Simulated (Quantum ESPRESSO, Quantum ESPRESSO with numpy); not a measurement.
# AlAs under biaxial strain, [001] free, part 2 of 3

How do the gap, the valleys and the masses of AlAs change in a film strained to its substrate, grown along [001]? The cell was relaxed beforehand at this level; its volume lies 3.6 % over that of the starting entry.

Quantum ESPRESSO 7.5; DFT PBE, spin-orbit coupling, plane waves, PseudoDojo fully relativistic norm-conserving pseudopotentials, table fr-pbe-0.4-standard.

So far, gap (eV): step 4 (band edges, strain +0 %) 1.40; step 6 (strain -0.005) 1.36; step 8 (strain 0.005) 1.36; step 10 (strain -0.01) 1.32.

### 12. Band edges, strain +1 %

Input file bands.in:

```
&CONTROL
  verbosity = 'high'
  calculation = 'bands'
  prefix      = 'x'
  outdir      = './tmp'
  pseudo_dir  = './pseudo'
/
&SYSTEM
  nbnd = 34
  ibrav       = 0
  nat         = 2
  ntyp        = 2
  ecutwfc     = 84.0
  occupations = 'smearing'
  smearing    = 'gaussian'
  degauss     = 0.001
  noncolin    = .true.
  lspinorb    = .true.
/
&ELECTRONS
  diago_full_acc = .true.
  diago_thr_init = 1.0d-9
  conv_thr         = 1.0d-10
  mixing_beta      = 0.7
  electron_maxstep = 100
/
ATOMIC_SPECIES
 Al     26.9815  Al.upf
 As     74.9216  As.upf
CELL_PARAMETERS angstrom
     0.000000000    2.892817448    2.837777214
     2.892817448    0.000000000    2.837777214
     2.892817448    2.892817448    0.000000000
ATOMIC_POSITIONS crystal
 Al     0.000000000   0.000000000   0.000000000
 As     0.750000000   0.750000000   0.750000000
K_POINTS crystal
 212
   0.000000000  0.500000000  0.500000000 1
   0.000000000  0.518416248  0.518416248 1
   0.018416248  0.500000000  0.518416248 1
   0.018065851  0.518065851  0.500000000 1
   0.013022254  0.513022254  0.526044507 1
  -0.013022254  0.513022254  0.500000000 1
   0.012774486  0.525796739  0.513022254 1
  -0.012774486  0.500247768  0.513022254 1
      [... 204 more points cut here ...]
```

Started as:

```
OMP_NUM_THREADS=1 mpirun -n 4 pw.x -nk 4 -in bands.in > bands.out
```

Run time: 3.9 min. Hardware: 4 MPI ranks of Intel Xeon at 2.80GHz (Skylake/Cascade Lake), shared host; peak memory 0.12 GiB.

Principal masses from central differences at 0.008 and 0.03 1/Å; none where several bands meet, where no mass tensor could be fitted or where the gap at the point is too small for a parabola; 0.04 and 0.08 1/Å away from Γ, extrapolated to zero step, since the plane-wave count jumps with k; none for the valence maximum, since another band lies close below it and the curvature changes within a few kT or between the two step lengths. Band extrema:

```
      band        point   k1   k2   k3  valleys in the zone  degeneracy  E - E_VBM (eV)  direct gap there (eV)  m1 (m_e)  m2 (m_e)  m3 (m_e)  DOS mass of one valley (m_e)  conductivity mass (m_e)  non-parabolicity (1/eV)
conduction  (0,0.5,0.5)    0  0.5  0.5                    2           2            1.41                   3.51     0.239     0.243     0.898                         0.374                    0.319                        -
conduction  (0.5,0.5,0)  0.5  0.5    0                    1           2           1.322                  3.546     0.252     0.252     0.947                         0.391                    0.333                        -
conduction            Γ    0    0    0                    1           2           1.553                  1.553    0.0973    0.0988    0.0988                        0.0983                   0.0983                     0.72
   valence            Γ    0    0    0                    1           2               0                  1.553         -         -         -                             -                        -                        -
```

The gap is 1.322 eV, -76 meV against the first member of the series.

### 13. Cell, strain -2 %

The cell differs from the one that the last finished run ended in (c 4.091 → 3.970 Å, α 59.7 → 60.6°, β 59.7 → 60.6°, γ 60.6 → 58.7°; other edges change by under 0.2 %).

Input file scf.in:

```
&CONTROL
  calculation = 'scf'
  prefix      = 'x'
  outdir      = './tmp'
  pseudo_dir  = './pseudo'
  tprnfor     = .true.
  tstress     = .true.
/
&SYSTEM
  ibrav       = 0
  nat         = 2
  ntyp        = 2
  ecutwfc     = 84.0
  occupations = 'smearing'
  smearing    = 'gaussian'
  degauss     = 0.001
  noncolin    = .true.
  lspinorb    = .true.
/
&ELECTRONS
  conv_thr         = 1.0d-10
  mixing_beta      = 0.7
  electron_maxstep = 100
/
ATOMIC_SPECIES
 Al     26.9815  Al.upf
 As     74.9216  As.upf
CELL_PARAMETERS angstrom
     0.000000000    2.806892177    2.917585099
     2.806892177    0.000000000    2.917585099
     2.806892177    2.806892177    0.000000000
ATOMIC_POSITIONS crystal
 Al     0.000000000   0.000000000   0.000000000
 As     0.750000000   0.750000000   0.750000000
K_POINTS automatic
 6 6 6 0 0 0
```

Started as:

```
OMP_NUM_THREADS=1 mpirun -n 4 pw.x -nk 4 -in scf.in > scf.out
```

Wall time 40 s (4 MPI ranks); peak memory 0.17 GiB; 2.6 min of CPU time.

With a free strain of +1.86 %, built into this cell, the stress on the free axis is gone.

### 14. Band edges, strain -2 %

Input file bands.in:

```
&CONTROL
  verbosity = 'high'
  calculation = 'bands'
  prefix      = 'x'
  outdir      = './tmp'
  pseudo_dir  = './pseudo'
/
&SYSTEM
  nbnd = 34
  ibrav       = 0
  nat         = 2
  ntyp        = 2
  ecutwfc     = 84.0
  occupations = 'smearing'
  smearing    = 'gaussian'
  degauss     = 0.001
  noncolin    = .true.
  lspinorb    = .true.
/
&ELECTRONS
  diago_full_acc = .true.
  diago_thr_init = 1.0d-9
  conv_thr         = 1.0d-10
  mixing_beta      = 0.7
  electron_maxstep = 100
/
ATOMIC_SPECIES
 Al     26.9815  Al.upf
 As     74.9216  As.upf
CELL_PARAMETERS angstrom
     0.000000000    2.806892177    2.917585099
     2.806892177    0.000000000    2.917585099
     2.806892177    2.806892177    0.000000000
ATOMIC_POSITIONS crystal
 Al     0.000000000   0.000000000   0.000000000
 As     0.750000000   0.750000000   0.750000000
K_POINTS crystal
 212
   0.000000000  0.500000000  0.500000000 1
   0.000000000  0.517869231  0.517869231 1
   0.017869231  0.500000000  0.517869231 1
   0.018573924  0.518573924  0.500000000 1
   0.012635454  0.512635454  0.525270908 1
  -0.012635454  0.512635454  0.500000000 1
   0.013133747  0.525769201  0.512635454 1
  -0.013133747  0.499501707  0.512635454 1
      [... 204 more points cut here ...]
```

Started as:

```
OMP_NUM_THREADS=1 mpirun -n 4 pw.x -nk 4 -in bands.in > bands.out
```

The job ended after 3.5 min (4 MPI ranks; peak memory 0.12 GiB).

Principal masses from central differences at 0.008 and 0.03 1/Å; none where several bands meet, where no mass tensor could be fitted or where the gap at the point is too small for a parabola; 0.04 and 0.08 1/Å away from Γ, extrapolated to zero step, since the plane-wave count jumps with k. Band extrema:

```
      band        point   k1   k2   k3  valleys in the zone  degeneracy  E - E_VBM (eV)  direct gap there (eV)  m1 (m_e)  m2 (m_e)  m3 (m_e)  DOS mass of one valley (m_e)  conductivity mass (m_e)  non-parabolicity (1/eV)
conduction  (0,0.5,0.5)    0  0.5  0.5                    2           2           1.232                  3.562     0.243     0.251     0.888                         0.378                    0.325                        -
conduction  (0.5,0.5,0)  0.5  0.5    0                    1           2           1.423                  3.493     0.227     0.227      0.85                         0.352                      0.3                        -
conduction            Γ    0    0    0                    1           2            1.76                   1.76     0.108     0.108     0.109                         0.108                    0.108                     0.66
   valence            Γ    0    0    0                    1           2               0                   1.76     0.172     0.172     0.469                          0.24                    0.218                        -
```

The gap is 1.232 eV, -165 meV against the first member of the series.

### 15. Cell, strain +2 %

The cell differs from the one that the last finished run ended in (c 3.970 → 4.132 Å, α 60.6 → 59.4°, β 60.6 → 59.4°, γ 58.7 → 61.3°; other edges change by under 0.2 %).

scf.in, as its differences from that of step 13:

```diff
@@ -28,5 +28,5 @@
 CELL_PARAMETERS angstrom
-     0.000000000    2.806892177    2.917585099
-     2.806892177    0.000000000    2.917585099
-     2.806892177    2.806892177    0.000000000
+     0.000000000    2.921459205    2.810766283
+     2.921459205    0.000000000    2.810766283
+     2.921459205    2.921459205    0.000000000
 ATOMIC_POSITIONS crystal
```

Started as:

```
OMP_NUM_THREADS=1 mpirun -n 4 pw.x -nk 4 -in scf.in > scf.out
```

Wall time 35 s (4 MPI ranks); peak memory 0.18 GiB.

With a free strain of -1.86 %, built into this cell, the stress on the free axis is gone.

### 16. Band edges, strain +2 %

Input file bands.in:

```
&CONTROL
  verbosity = 'high'
  calculation = 'bands'
  prefix      = 'x'
  outdir      = './tmp'
  pseudo_dir  = './pseudo'
/
&SYSTEM
  nbnd = 34
  ibrav       = 0
  nat         = 2
  ntyp        = 2
  ecutwfc     = 84.0
  occupations = 'smearing'
  smearing    = 'gaussian'
  degauss     = 0.001
  noncolin    = .true.
  lspinorb    = .true.
/
&ELECTRONS
  diago_full_acc = .true.
  diago_thr_init = 1.0d-9
  conv_thr         = 1.0d-10
  mixing_beta      = 0.7
  electron_maxstep = 100
/
ATOMIC_SPECIES
 Al     26.9815  Al.upf
 As     74.9216  As.upf
CELL_PARAMETERS angstrom
     0.000000000    2.921459205    2.810766283
     2.921459205    0.000000000    2.810766283
     2.921459205    2.921459205    0.000000000
ATOMIC_POSITIONS crystal
 Al     0.000000000   0.000000000   0.000000000
 As     0.750000000   0.750000000   0.750000000
K_POINTS crystal
 212
   0.000000000  0.500000000  0.500000000 1
   0.000000000  0.518598587  0.518598587 1
   0.018598587  0.500000000  0.518598587 1
   0.017893894  0.517893894  0.500000000 1
   0.013151187  0.513151187  0.526302374 1
  -0.013151187  0.513151187  0.500000000 1
   0.012652894  0.525804081  0.513151187 1
  -0.012652894  0.500498293  0.513151187 1
      [... 204 more points cut here ...]
```

Started as:

```
OMP_NUM_THREADS=1 mpirun -n 4 pw.x -nk 4 -in bands.in > bands.out
```

The job ended after 3.5 min (4 MPI ranks; peak memory 0.12 GiB).

Principal masses from central differences at 0.008 and 0.03 1/Å; none where several bands meet, where no mass tensor could be fitted or where the gap at the point is too small for a parabola; 0.04 and 0.08 1/Å away from Γ, extrapolated to zero step, since the plane-wave count jumps with k. Band extrema:

```
      band        point   k1   k2   k3  valleys in the zone  degeneracy  E - E_VBM (eV)  direct gap there (eV)  m1 (m_e)  m2 (m_e)  m3 (m_e)  DOS mass of one valley (m_e)  conductivity mass (m_e)  non-parabolicity (1/eV)
conduction  (0,0.5,0.5)    0  0.5  0.5                    2           2           1.416                  3.491     0.235     0.242     0.899                         0.372                    0.316                        -
conduction  (0.5,0.5,0)  0.5  0.5    0                    1           2           1.242                  3.566     0.261     0.261      1.04                         0.414                    0.347                        -
conduction            Γ    0    0    0                    1           2           1.426                  1.426    0.0922    0.0956    0.0956                        0.0944                   0.0944                     0.74
   valence            Γ    0    0    0                    1           2               0                  1.426     0.105     0.349     0.349                         0.234                    0.197                      6.4
```

The gap is 1.242 eV, -155 meV against the first member of the series.

### 17. Cell, strain -3 %

The cell differs from the one that the last finished run ended in (c 4.132 → 3.929 Å, α 59.4 → 61.0°, β 59.4 → 61.0°, γ 61.3 → 58.1°; other edges change by under 0.2 %).

scf.in, as its differences from that of step 15:

```diff
@@ -28,5 +28,5 @@
 CELL_PARAMETERS angstrom
-     0.000000000    2.921459205    2.810766283
-     2.921459205    0.000000000    2.810766283
-     2.921459205    2.921459205    0.000000000
+     0.000000000    2.778250420    2.942985011
+     2.778250420    0.000000000    2.942985011
+     2.778250420    2.778250420    0.000000000
 ATOMIC_POSITIONS crystal
```

Started as:

```
OMP_NUM_THREADS=1 mpirun -n 4 pw.x -nk 4 -in scf.in > scf.out
```

The job ended after 36 s (4 MPI ranks; peak memory 0.17 GiB; 2.4 min of CPU time).

With a free strain of +2.75 %, built into this cell, the stress on the free axis is gone.

### 18. Cell, strain +3 %

The cell differs from the one that the last finished run ended in (c 3.929 → 4.172 Å, α 61.0 → 59.0°, β 61.0 → 59.0°, γ 58.1 → 61.9°; other edges change by under 0.2 %).

scf.in, as its differences from that of step 17:

```diff
@@ -28,5 +28,5 @@
 CELL_PARAMETERS angstrom
-     0.000000000    2.778250420    2.942985011
-     2.778250420    0.000000000    2.942985011
-     2.778250420    2.778250420    0.000000000
+     0.000000000    2.950100962    2.781937648
+     2.950100962    0.000000000    2.781937648
+     2.950100962    2.950100962    0.000000000
 ATOMIC_POSITIONS crystal
```

The job ended after 51 s (4 MPI ranks; peak memory 0.18 GiB).

With a free strain of -2.87 %, built into this cell, the stress on the free axis is gone.

### 19. The series

This step: DFT PBE, spin-orbit coupling, plane waves, PseudoDojo fully relativistic norm-conserving pseudopotentials, table fr-pbe-0.4-standard (Quantum ESPRESSO with numpy post-processing).

In-plane strain imposed, axis 001 free; members that ran out of time are missing; members whose band-edge run was cut off are left out. Series, by row:

```
imposed strain  strain of the first free axis  strain of the second free axis  pressure (GPa)  volume (Å³/atom)  gap (eV)  VBM          CBM  electron conductivity mass (m_e)  hole conductivity mass (m_e)  next valence level below the top (eV)  next conduction valley above the bottom (eV)
         -0.02                        0.01865                               -            1.54             22.99     1.232    Γ  (0,0.5,0.5)                             0.325                         0.218                                 0.1017                                        0.1904
         -0.01                        0.00953                               -            0.75             23.25     1.317    Γ  (0,0.5,0.5)                             0.323                             -                                 0.0582                                         0.094
        -0.005                        0.00491                               -            0.37             23.38     1.357    Γ  (0,0.5,0.5)                             0.322                             -                                  0.031                                        0.0472
             0                        1.70e-4                               -            0.01              23.5     1.398    Γ  (0,0.5,0.5)                             0.321                         0.656                                      -                                        0.2732
         0.005                       -0.00447                               -           -0.34             23.63     1.361    Γ  (0.5,0.5,0)                             0.327                             -                                 0.0317                                        0.0441
          0.01                       -0.00922                               -           -0.68             23.75     1.322    Γ  (0.5,0.5,0)                             0.333                             -                                 0.0657                                        0.0883
          0.02                       -0.01865                               -           -1.35             23.99     1.242    Γ  (0.5,0.5,0)                             0.347                         0.197                                 0.1349                                        0.1734
```

### 20. Band edges, strain -3 %

A run of this session that gave no result, listed at the end.

This step: DFT PBE, spin-orbit coupling, plane waves, PseudoDojo fully relativistic norm-conserving pseudopotentials, table fr-pbe-0.4-standard (Quantum ESPRESSO 7.5).

Input file bands.in:

```
&CONTROL
  verbosity = 'high'
  calculation = 'bands'
  prefix      = 'x'
  outdir      = './tmp'
  pseudo_dir  = './pseudo'
/
&SYSTEM
  nbnd = 34
  ibrav       = 0
  nat         = 2
  ntyp        = 2
  ecutwfc     = 84.0
  occupations = 'smearing'
  smearing    = 'gaussian'
  degauss     = 0.001
  noncolin    = .true.
  lspinorb    = .true.
/
&ELECTRONS
  diago_full_acc = .true.
  diago_thr_init = 1.0d-9
  conv_thr         = 1.0d-10
  mixing_beta      = 0.7
  electron_maxstep = 100
/
ATOMIC_SPECIES
 Al     26.9815  Al.upf
 As     74.9216  As.upf
CELL_PARAMETERS angstrom
     0.000000000    2.778250420    2.942985011
     2.778250420    0.000000000    2.942985011
     2.778250420    2.778250420    0.000000000
ATOMIC_POSITIONS crystal
 Al     0.000000000   0.000000000   0.000000000
 As     0.750000000   0.750000000   0.750000000
K_POINTS crystal
 265
   0.000000000  0.500000000  0.500000000 1
   0.000000000  0.517686892  0.517686892 1
   0.017686892  0.500000000  0.517686892 1
   0.018735624  0.518735624  0.500000000 1
   0.012506521  0.512506521  0.525013042 1
  -0.012506521  0.512506521  0.500000000 1
   0.013248087  0.525754608  0.512506521 1
  -0.013248087  0.499258434  0.512506521 1
      [... 257 more points cut here ...]
```

Started as:

```
OMP_NUM_THREADS=1 mpirun -n 4 pw.x -nk 4 -in bands.in > bands.out
```

Run time: 7.3 min. Hardware: 4 MPI ranks; peak memory 0.12 GiB.

The run was cut off at its time limit.

(Continued in part 3 of 3.)

[Launcher and loader lines and one remark on files are left out of these logs.]

[Logs are printed without paths, hosts, clocks, repeated set-up lines and the standing remarks that a program may print on its own settings, such as how far it seeks lower states.]

[Hosts, paths, dates, database ids (printed as entryN), source tags and the programs' standing remarks are cut or masked in the printed files.]
